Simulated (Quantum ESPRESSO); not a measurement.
# ZrS2 (P-3m1): phonons by level of theory, part 8 of 9

How much do the vibrations of ZrS2 (P-3m1) move from one level of theory to another?

Quantum ESPRESSO 7.5; DFT LDA, scalar-relativistic, plane waves, PseudoDojo norm-conserving pseudopotentials.

So far. Step 31 (Linear response at Γ, Wu-Cohen GGA, GBRV ultrasoft): The acoustic modes at Γ come out as far as 5.6 cm⁻¹ from zero, where they should vanish, a small numerical error; the Born charges miss their sum rule by 0.070 e, too much: mesh or cutoff is short for the field response. Step 32 (Modes with the sum rule, Wu-Cohen GGA, GBRV ultrasoft): With Wu-Cohen GGA and GBRV ultrasoft the highest optical mode lies at 322 cm⁻¹, -1.1 % from the first level, in a cell 5.9 % larger.

## Step 36: Ground state, vdW-DF-cx, GBRV ultrasoft

Level of this step: DFT vdW-DF-cx, scalar-relativistic, plane waves, GBRV ultrasoft pseudopotentials (Quantum ESPRESSO).

Contents of scf.in:

```
&control
   calculation = 'scf'
   prefix = 'x'
   outdir = './tmp'
   pseudo_dir = './pseudo'
   tprnfor = .true.
   tstress = .true.
/
&system
   ibrav = 0
   nat = 3
   ntyp = 2
   ecutwfc = 40.0
   ecutrho = 240.0
   input_dft = 'vdw-df-cx'
   occupations = 'fixed'
   nbnd = 14
/
&electrons
   conv_thr = 1.0d-12
   mixing_beta = 0.7
   electron_maxstep = 100
/
ATOMIC_SPECIES
 Zr     91.2240  Zr.upf
 S      32.0600  S.upf
CELL_PARAMETERS angstrom
     3.632739443    0.000000000    0.000000000
    -1.816369720    3.146044643    0.000000000
     0.000000000    0.000000000    5.791423575
ATOMIC_POSITIONS crystal
 Zr     0.000000000   0.000000000   0.000000000
 S      0.666666667   0.333333333   0.747646864
 S      0.333333333   0.666666667   0.252353136
K_POINTS automatic
 9 9 4 0 0 0
```

Started as:

```
$ OMP_NUM_THREADS=1 mpirun -n 8 pw.x -nk 8 -in scf.in > scf.out
```

Output:

```text
[banners, grids, parts of the stress and lines that vanish by symmetry left out]
[banner, memory and clock lines left out]
Program PWSCF v.7.5

[...]
Exchange-correlation= VDW-DF-CX
                           (   1   4  27   0   1   0   0)
[...]
kinetic-energy cutoff     =      40.0000  Ry
     charge density cutoff     =     240.0000  Ry
     scf convergence threshold =      1.0E-12
[...]
Exchange-correlation= VDW-DF-CX
                           (   1   4  27   0   1   0   0)
[...]
12 Sym. Ops., with inversion, found
[...]
number of k points=    43
[...]
End of self-consistent calculation
[...]
highest occupied, lowest unoccupied level (ev):     7.5480    8.2902
!    total energy              =    -147.62553548 Ry
[...]
convergence has been achieved in  17 iterations
[...]
atom    1 type  1   force =    -0.00000000    0.00000000    0.00000000
     atom    2 type  2   force =    -0.00000000   -0.00000000    0.00004654
     atom    3 type  2   force =     0.00000000   -0.00000000   -0.00004654
     Total force =     0.000066     Total SCF correction =     0.000002
[...]
total   stress  (Ry/bohr**3)                   (kbar)     P=        0.04
[...]
XML data file, charge density, pseudopotentials, collected wavefunctions
```

Run time: 19 s. Hardware: 8 MPI ranks of Arm Neoverse V1, shared host.

Numbers from this step:

- pressure: 0.003667 GPa
- gap on the k-mesh: 0.7422 eV

## Step 37: Zone-centre response, vdW-DF-cx, GBRV ultrasoft

It starts from a fresh copy of the ground state of step 36.

Contents of ph.in:

```
phonons
&inputph
   prefix = 'x'
   outdir = './tmp'
   fildyn = 'g.dyn'
   tr2_ph = 1.0d-18
   epsil = .true.
/
0.000000000000 0.000000000000 0.000000000000
```

Started as:

```
$ OMP_NUM_THREADS=1 mpirun -n 8 ph.x -nk 8 -in ph.in > ph.out
```

Output:

```text
[banners, grids, parts of the stress and lines that vanish by symmetry left out]
[banner, memory and clock lines left out]
Program PHONON v.7.5

[...]
Exchange-correlation= VDW-DF-CX
                           (   1   4  27   0   1   0   0)
[...]
kinetic-energy cut-off    =      40.0000  Ry
     charge density cut-off    =     240.0000  Ry
     convergence threshold     =      1.0E-18
[...]
Exchange-correlation= VDW-DF-CX
                           (   1   4  27   0   1   0   0)
[...]
q = (   0.0000000   0.0000000   0.0000000 )
     13 Sym.Ops. (with q -> -q+G )
     G cutoff =  286.4955  (  28001 G-vectors)     FFT grid: ( 36, 36, 54)
     G cutoff =  190.9970  (  15243 G-vectors)  smooth grid: ( 27, 27, 45)
     number of k points=    43
[...]
Mode symmetry, D_3d (-3m)  point group:
[...]
Dielectric constant
[...]
End of electric fields calculation
          Dielectric constant in cartesian axis
[...]
atom    2  S     Mean Z*:       -2.72148
[...]
atom    3  S     Mean Z*:       -2.72148
[...]
q = (    0.000000000   0.000000000   0.000000000 )
[...]
freq (    1) =       0.107073 [THz] =       3.571580 [cm-1]
     freq (    2) =       0.107073 [THz] =       3.571580 [cm-1]
     freq (    3) =       0.132697 [THz] =       4.426288 [cm-1]
     freq (    4) =       4.695430 [THz] =     156.622675 [cm-1]
     freq (    5) =       4.695430 [THz] =     156.622676 [cm-1]
     freq (    6) =       7.492679 [THz] =     249.928854 [cm-1]
     freq (    7) =       7.492679 [THz] =     249.928855 [cm-1]
     freq (    8) =       9.504196 [THz] =     317.025841 [cm-1]
     freq (    9) =       9.703976 [THz] =     323.689803 [cm-1]
[...]
Mode symmetry, D_3d (-3m)  point group:
     freq (   1-   2) =          3.6  [cm-1]   --> E_u  L_3'       I
     freq (   3-   3) =          4.4  [cm-1]   --> A_2u L_2'       I
     freq (   4-   5) =        156.6  [cm-1]   --> E_u  L_3'       I
     freq (   6-   7) =        249.9  [cm-1]   --> E_g  L_3        R
     freq (   8-   8) =        317.0  [cm-1]   --> A_1g L_1        R
     freq (   9-   9) =        323.7  [cm-1]   --> A_2u L_2'       I
```

Elapsed: 4.3 min, on 8 MPI ranks; 34 min of CPU time.

This step gave:

```
miss of the charge sum rule                                       : 0.06433 e
largest acoustic frequency at the zone centre before the sum rule : 4.43 cm⁻¹
highest optical zone-centre mode (no LO-TO term)                  : 323.7 cm⁻¹
lowest optical zone-centre mode                                   : 156.6 cm⁻¹
mean high-frequency dielectric constant                           : 10.50
largest Born charge in size (third of the trace)                  : 5.428 e
```

Born charge (rows field, columns displacement), before the sum rule (e), principal values of the symmetric part by kind of site:

| atom | atoms with these values | low | middle | high | mean |
| --- | --- | --- | --- | --- | --- |
| Zr1 | 1 | 2.06 | 7.11 | 7.11 | 5.43 |
| S2 | 2 | -3.59 | -3.59 | -1.03 | -2.74 |

In full for S2:

```
-3.59  0.00  0.00
 0.00 -3.59  0.00
 0.00  0.00 -1.03
```

The acoustic modes at Γ come out as far as 4.4 cm⁻¹ from zero, where they should vanish, a small numerical error; the Born charges miss their sum rule by 0.064 e, too much: mesh or cutoff is short for the field response.

## Step 38: Zone-centre analysis, vdW-DF-cx, GBRV ultrasoft

Contents of dynmat.in:

```
&input
   fildyn = 'g.dyn'
   asr = 'crystal'
   fileig = 'dynmat.eig'
   lperm = .true.
/
```

Started as:

```
$ dynmat.x -in dynmat.in > dynmat.out
```

Output:

```text
[banners, grids, parts of the stress and lines that vanish by symmetry left out]
[banner, memory and clock lines left out]
Program DYNMAT v.7.5

     Reading Dynamical Matrix from file g.dyn
     ...Force constants read
     ...epsilon and Z* read
     Acoustic Sum Rule: || Z*(ASR) - Z*(orig)|| =    5.269978E-02
     Acoustic Sum Rule: ||dyn(ASR) - dyn(orig)||=    5.949120E-04
     A direction for q was not specified:TO-LO splitting will be absent

     Polarizability (A^3 units)
     multiply by 0.239910 for Clausius-Mossotti correction
        60.948141   -0.000000   -0.000000
        -0.000000   60.948141   -0.000000
[...]
IR activities are in (D/A)^2/amu units

# mode   [cm-1]    [THz]      IR
    1     -0.00   -0.0000    0.0000
    2     -0.00   -0.0000    0.0000
[...]
8    317.03    9.5042    0.0000
    9    323.77    9.7063    2.5969

Electronic dielectric permittivity tensor (relative, adimensional)
[...]
... with zone-center polar mode contributions
[...]
-0.000000   53.448028   -0.000000
        -0.000000   -0.000000    7.169559

[end of the log left out, with the tail of the file of modes that dynmat.x writes under the same name]
```

Wall time 0.46 s (1 thread).

This step gave:

```yaml
highest_optical_zone_centre_mode_no_lo_to_term: 323.8 cm⁻¹
lowest_optical_zone_centre_mode: 156.8 cm⁻¹
mean_static_dielectric_constant: 38.02
```

Unit eigenvectors of the mass-weighted matrix after the sum rule; no LO-TO term. The modes at Γ (shares of kinetic energy by element, %):

| mode | frequency (cm⁻¹) | symmetry | Zr % | S % |
| --- | --- | --- | --- | --- |
| 1 | 0.0 | acoustic | 59 | 41 |
| 2 | 0.0 | acoustic | 59 | 41 |
| 3 | 0.0 | acoustic | 59 | 41 |
| 4 | 156.8 | Eu | 41 | 59 |
| 5 | 156.8 | Eu | 41 | 59 |
| 6 | 249.9 | Eg | 0 | 100 |
| 7 | 249.9 | Eg | 0 | 100 |
| 8 | 317.0 | A1g | 0 | 100 |
| 9 | 323.8 | A2u | 41 | 59 |

With vdW-DF-cx and GBRV ultrasoft the highest optical mode lies at 324 cm⁻¹, -0.7 % from the first level, in a cell 4.6 % larger.

## Step 39: A frozen mode, vdW-DF-cx, GBRV ultrasoft

The atoms are moved along one mode, by 0.015 Å at most in any Cartesian component, and the restoring forces give its frequency without the response code: a check of the response kernel of this functional.

Contents of frozen.in:

```
&control
   calculation = 'scf'
   prefix = 'x'
   outdir = './tmp'
   pseudo_dir = './pseudo'
   tprnfor = .true.
/
&system
   ibrav = 0
   nat = 3
   ntyp = 2
   ecutwfc = 40.0
   ecutrho = 240.0
   input_dft = 'vdw-df-cx'
   occupations = 'fixed'
   nbnd = 14
/
&electrons
   conv_thr = 1.0d-11
   mixing_beta = 0.7
   electron_maxstep = 100
/
ATOMIC_SPECIES
 Zr     91.2240  Zr.upf
 S      32.0600  S.upf
CELL_PARAMETERS angstrom
     3.632739443    0.000000000    0.000000000
    -1.816369720    3.146044643    0.000000000
     0.000000000    0.000000000    5.791423575
ATOMIC_POSITIONS crystal
 Zr     0.000000000   0.000000000   0.001820485
 S      0.666666667   0.333333333   0.745056827
 S      0.333333333   0.666666667   0.249763099
K_POINTS automatic
 9 9 4 0 0 0
```

Started as:

```
$ OMP_NUM_THREADS=1 mpirun -n 8 pw.x -nk 8 -in frozen.in > frozen.out
```

Output:

```text
[banners, grids, parts of the stress and lines that vanish by symmetry left out]
[banner, memory and clock lines left out]
Program PWSCF v.7.5

[...]
Exchange-correlation= VDW-DF-CX
                           (   1   4  27   0   1   0   0)
[...]
kinetic-energy cutoff     =      40.0000  Ry
     charge density cutoff     =     240.0000  Ry
     scf convergence threshold =      1.0E-11
[...]
Exchange-correlation= VDW-DF-CX
                           (   1   4  27   0   1   0   0)
[...]
6 Sym. Ops. (no inversion) found
[...]
number of k points=    43
[...]
End of self-consistent calculation
[...]
highest occupied, lowest unoccupied level (ev):     7.5458    8.2931
!    total energy              =    -147.62518771 Ry
[...]
convergence has been achieved in  16 iterations
[...]
atom    1 type  1   force =     0.00000000    0.00000000   -0.01441195
     atom    2 type  2   force =     0.00000000    0.00000000    0.00718994
     atom    3 type  2   force =     0.00000000    0.00000000    0.00722201
     Total force =     0.017651     Total SCF correction =     0.000003

     XML data file, charge density, pseudopotentials, collected wavefunctions
```

The job ended after 17 s (8 MPI ranks).

Read from the output:

- gap on the k-mesh: 0.7473 eV
- frequency from the forces: 323.7 cm⁻¹
- frequency from linear response: 323.8 cm⁻¹

The forces give 323.7 cm⁻¹ against 323.8 cm⁻¹ from linear response after the sum rule.

## Step 40: A frozen mode, vdW-DF-cx, GBRV ultrasoft

The atoms are moved along one mode, by 0.015 Å at most in any Cartesian component, and the restoring forces give its frequency without the response code: a check of the response kernel of this functional.

frozen.in, as its differences from that of step 39:

```diff
@@ -30,5 +30,5 @@
 ATOMIC_POSITIONS crystal
- Zr     0.000000000   0.000000000   0.001820485
- S      0.666666667   0.333333333   0.745056827
- S      0.333333333   0.666666667   0.249763099
+ Zr     0.001872252   0.003351472   0.000000000
+ S      0.664003169   0.328565442   0.747646864
+ S      0.330669836   0.661898775   0.252353136
 K_POINTS automatic
```

Output:

```text
[banners, grids, parts of the stress and lines that vanish by symmetry left out]
[banner, memory and clock lines left out]
Program PWSCF v.7.5

[...]
Exchange-correlation= VDW-DF-CX
                           (   1   4  27   0   1   0   0)
[...]
kinetic-energy cutoff     =      40.0000  Ry
     charge density cutoff     =     240.0000  Ry
     scf convergence threshold =      1.0E-11
[...]
Exchange-correlation= VDW-DF-CX
                           (   1   4  27   0   1   0   0)
[...]
number of k points=   163
[...]
End of self-consistent calculation
[...]
highest occupied, lowest unoccupied level (ev):     7.5465    8.2935
!    total energy              =    -147.62545341 Ry
[...]
convergence has been achieved in  16 iterations
[...]
atom    1 type  1   force =    -0.00023022   -0.00340058   -0.00001051
     atom    2 type  2   force =     0.00013219    0.00157463   -0.00011160
     atom    3 type  2   force =     0.00009803    0.00182595    0.00012211
     Total force =     0.004182     Total SCF correction =     0.000005

     XML data file, charge density, pseudopotentials, collected wavefunctions
```

The job ended after 30 s (8 MPI ranks).

This step gave:

| Quantity | Value |
| --- | --- |
| gap on the k-mesh | 0.7470 eV |
| frequency from the forces | 157.2 cm⁻¹ |
| frequency from linear response | 156.8 cm⁻¹ |

The forces give 157.2 cm⁻¹ against 156.8 cm⁻¹ from linear response after the sum rule.

## Step 41: Relaxation, LDA, JTH PAW

The potential files change with the level, under the same file names as before.

This step: DFT LDA, scalar-relativistic, plane waves, JTH PAW pseudopotentials (Quantum ESPRESSO 7.5).

Contents of relax.in:

```
&control
   calculation = 'vc-relax'
   prefix = 'x'
   outdir = './tmp'
   pseudo_dir = './pseudo'
   tprnfor = .true.
   tstress = .true.
   forc_conv_thr = 2.0d-05
   etot_conv_thr = 1.0d-07
   nstep = 40
/
&system
   ibrav = 0
   nat = 3
   ntyp = 2
   ecutwfc = 48
   ecutrho = 240.0
   occupations = 'fixed'
   nbnd = 14
/
&electrons
   conv_thr = 1.0d-11
   mixing_beta = 0.7
   electron_maxstep = 100
/
&ions
/
&cell
   press_conv_thr = 0.2
/
ATOMIC_SPECIES
 Zr     91.2240  Zr.upf
 S      32.0600  S.upf
CELL_PARAMETERS angstrom
     3.596063989    0.000000000    0.000000000
    -1.798031992    3.114282769    0.000000000
     0.000000000    0.000000000    5.652541887
ATOMIC_POSITIONS crystal
 Zr     0.000000000   0.000000000   0.000000000
 S      0.666666667   0.333333333   0.743139567
 S      0.333333333   0.666666667   0.256860433
K_POINTS automatic
 12 12 6 0 0 0
```

Started as:

```
$ OMP_NUM_THREADS=1 mpirun -n 8 pw.x -nk 8 -in relax.in > relax.out
```

Output:

```text
[banners, grids, parts of the stress and lines that vanish by symmetry left out]
[banner, memory and clock lines left out]
Program PWSCF v.7.5

[...]
kinetic-energy cutoff     =      48.0000  Ry
     charge density cutoff     =     240.0000  Ry
     scf convergence threshold =      1.0E-11
[...]
energy convergence thresh.=      1.0E-07
     force convergence thresh. =      2.0E-05
     press convergence thresh. =      2.0E-01
     Exchange-correlation= SLA PW NOGX NOGC
                           (   1   4   0   0   0   0   0)
[...]
12 Sym. Ops., with inversion, found
[...]
number of k points=   100
[...]
End of self-consistent calculation
[...]
highest occupied, lowest unoccupied level (ev):     8.0767    8.5425
!    total energy              =    -427.26185120 Ry
[...]
convergence has been achieved in  13 iterations
[...]
charge density cutoff     =     240.0000  Ry
     scf convergence threshold =      1.2E-13
[...]
press convergence thresh. =      2.0E-01
     Exchange-correlation= SLA PW NOGX NOGC
                           (   1   4   0   0   0   0   0)
[...]
12 Sym. Ops., with inversion, found
[...]
number of k points=   100
[...]
End of self-consistent calculation
[...]
highest occupied, lowest unoccupied level (ev):     8.1046    8.5644
!    total energy              =    -427.26185129 Ry
[...]
convergence has been achieved in  20 iterations
[...]
atom    1 type  1   force =     0.00000000   -0.00000000    0.00000000
     atom    2 type  2   force =     0.00000000    0.00000000    0.00000171
     atom    3 type  2   force =     0.00000000    0.00000000   -0.00000171
     Total force =     0.000002     Total SCF correction =     0.000000
[...]
total   stress  (Ry/bohr**3)                   (kbar)     P=       -0.01
[...]
XML data file, charge density, pseudopotentials, collected wavefunctions
```

The job ended after 76 s (8 MPI ranks; 10 min of CPU time).

Little changed from the start: no atom moved by 0.005 Å and no cell edge by 0.1 %.

This step gave:

```yaml
volume_per_atom: 21.06 Å³
pressure: -6.67e-4 GPa
gap_on_the_k_mesh: 0.4598 eV
```

## Step 42: Self-consistent run for the response, LDA, JTH PAW

Contents of scf.in:

```
&control
   calculation = 'scf'
   prefix = 'x'
   outdir = './tmp'
   pseudo_dir = './pseudo'
   tprnfor = .true.
   tstress = .true.
/
&system
   ibrav = 0
   nat = 3
   ntyp = 2
   ecutwfc = 40.0
   ecutrho = 200.0
   occupations = 'fixed'
   nbnd = 14
/
&electrons
   conv_thr = 1.0d-12
   mixing_beta = 0.7
   electron_maxstep = 100
/
ATOMIC_SPECIES
 Zr     91.2240  Zr.upf
 S      32.0600  S.upf
CELL_PARAMETERS angstrom
     3.593624358    0.000000000    0.000000000
    -1.796812178    3.112169987    0.000000000
     0.000000000    0.000000000    5.649366534
ATOMIC_POSITIONS crystal
 Zr     0.000000000   0.000000000   0.000000000
 S      0.666666667   0.333333333   0.742979546
 S      0.333333333   0.666666667   0.257020454
K_POINTS automatic
 9 9 4 0 0 0
```

Started as:

```
$ OMP_NUM_THREADS=1 mpirun -n 8 pw.x -nk 8 -in scf.in > scf.out
```

Output:

```text
[banners, grids, parts of the stress and lines that vanish by symmetry left out]
[banner, memory and clock lines left out]
Program PWSCF v.7.5

[...]
kinetic-energy cutoff     =      40.0000  Ry
     charge density cutoff     =     200.0000  Ry
     scf convergence threshold =      1.0E-12
[...]
Exchange-correlation= SLA PW NOGX NOGC
                           (   1   4   0   0   0   0   0)
[...]
12 Sym. Ops., with inversion, found
[...]
number of k points=    43
[...]
End of self-consistent calculation
[...]
highest occupied, lowest unoccupied level (ev):     8.1057    8.6113
!    total energy              =    -427.26100455 Ry
[...]
convergence has been achieved in  15 iterations
[...]
atom    1 type  1   force =    -0.00000000    0.00000000    0.00000000
     atom    2 type  2   force =     0.00000000    0.00000000    0.00012439
     atom    3 type  2   force =     0.00000000   -0.00000000   -0.00012439
     Total force =     0.000176     Total SCF correction =     0.000001
[...]
total   stress  (Ry/bohr**3)                   (kbar)     P=       -0.34
[...]
XML data file, charge density, pseudopotentials, collected wavefunctions
```

The job ended after 6.2 s (8 MPI ranks; 48 s of CPU time).

This step gave:

```yaml
pressure: -0.03367 GPa
gap_on_the_k_mesh: 0.5056 eV
```

## Step 43: Linear response at Γ, LDA, JTH PAW

It starts from a fresh copy of the ground state of step 42.

ph.in is that of step 37.

Started as:

```
$ OMP_NUM_THREADS=1 mpirun -n 8 ph.x -nk 8 -in ph.in > ph.out
```

Output:

```text
[banners, grids, parts of the stress and lines that vanish by symmetry left out]
[banner, memory and clock lines left out]
Program PHONON v.7.5

[...]
Exchange-correlation= PW
                           (   1   4   0   0   0   0   0)
[...]
kinetic-energy cut-off    =      40.0000  Ry
     charge density cut-off    =     200.0000  Ry
     convergence threshold     =      1.0E-18
[...]
Exchange-correlation= PW
                           (   1   4   0   0   0   0   0)
[...]
q = (   0.0000000   0.0000000   0.0000000 )
     13 Sym.Ops. (with q -> -q+G )
     G cutoff =  233.6326  (  20341 G-vectors)     FFT grid: ( 32, 32, 50)
     G cutoff =  186.9060  (  14533 G-vectors)  smooth grid: ( 27, 27, 45)
     number of k points=    43
[...]
Mode symmetry, D_3d (-3m)  point group:
[...]
Dielectric constant
[...]
End of electric fields calculation
          Dielectric constant in cartesian axis
[...]
atom    2  S     Mean Z*:       -2.79544
[...]
atom    3  S     Mean Z*:       -2.79544
[...]
q = (    0.000000000   0.000000000   0.000000000 )
[...]
freq (    1) =      -0.021423 [THz] =      -0.714589 [cm-1]
     freq (    2) =      -0.021423 [THz] =      -0.714589 [cm-1]
     freq (    3) =      -0.002440 [THz] =      -0.081386 [cm-1]
     freq (    4) =       4.934723 [THz] =     164.604642 [cm-1]
     freq (    5) =       4.934723 [THz] =     164.604642 [cm-1]
     freq (    6) =       7.657154 [THz] =     255.415181 [cm-1]
     freq (    7) =       7.657154 [THz] =     255.415181 [cm-1]
     freq (    8) =       9.643282 [THz] =     321.665253 [cm-1]
     freq (    9) =       9.800121 [THz] =     326.896859 [cm-1]
[...]
Mode symmetry, D_3d (-3m)  point group:
     freq (   1-   2) =         -0.7  [cm-1]   --> E_u  L_3'       I
     freq (   3-   3) =         -0.1  [cm-1]   --> A_2u L_2'       I
     freq (   4-   5) =        164.6  [cm-1]   --> E_u  L_3'       I
     freq (   6-   7) =        255.4  [cm-1]   --> E_g  L_3        R
     freq (   8-   8) =        321.7  [cm-1]   --> A_1g L_1        R
     freq (   9-   9) =        326.9  [cm-1]   --> A_2u L_2'       I
```

The job ended after 2.5 min (8 MPI ranks; 20 min of CPU time).

Read from the output:

```yaml
miss_of_the_charge_sum_rule: 0.08887 e
largest_acoustic_frequency_at_the_zone_centre_before_the_sum_rule: -0.71 cm⁻¹
highest_optical_zone_centre_mode_no_lo_to_term: 326.9 cm⁻¹
lowest_optical_zone_centre_mode: 164.6 cm⁻¹
mean_high_frequency_dielectric_constant: 11.87
largest_born_charge_in_size_third_of_the_trace: 5.570 e
```

Born charge (rows field, columns displacement), before the sum rule (e), principal values of the symmetric part by kind of site:

| atom | atoms with these values | low | middle | high | mean |
| --- | --- | --- | --- | --- | --- |
| Zr1 | 1 | 2.26 | 7.23 | 7.23 | 5.57 |
| S2 | 2 | -3.66 | -3.66 | -1.13 | -2.82 |

In full for Zr1:

```
7.23 0.00 0.00
0.00 7.23 0.00
0.00 0.00 2.26
```

The acoustic modes at Γ come out as far as 0.7 cm⁻¹ from zero, where they should vanish, a small numerical error; the Born charges miss their sum rule by 0.089 e, too much: mesh or cutoff is short for the field response.

(Continued in part 9 of 9.)

[Host names and launcher messages were left out of these logs when they were recorded.]

[Logs are printed without paths, hosts, clocks, repeated set-up lines and the standing remarks that a program may print on its own settings, such as how far it seeks lower states.]

[Hosts, paths, dates, database ids (printed as entryN), source tags and the programs' standing remarks are cut or masked in the printed files.]
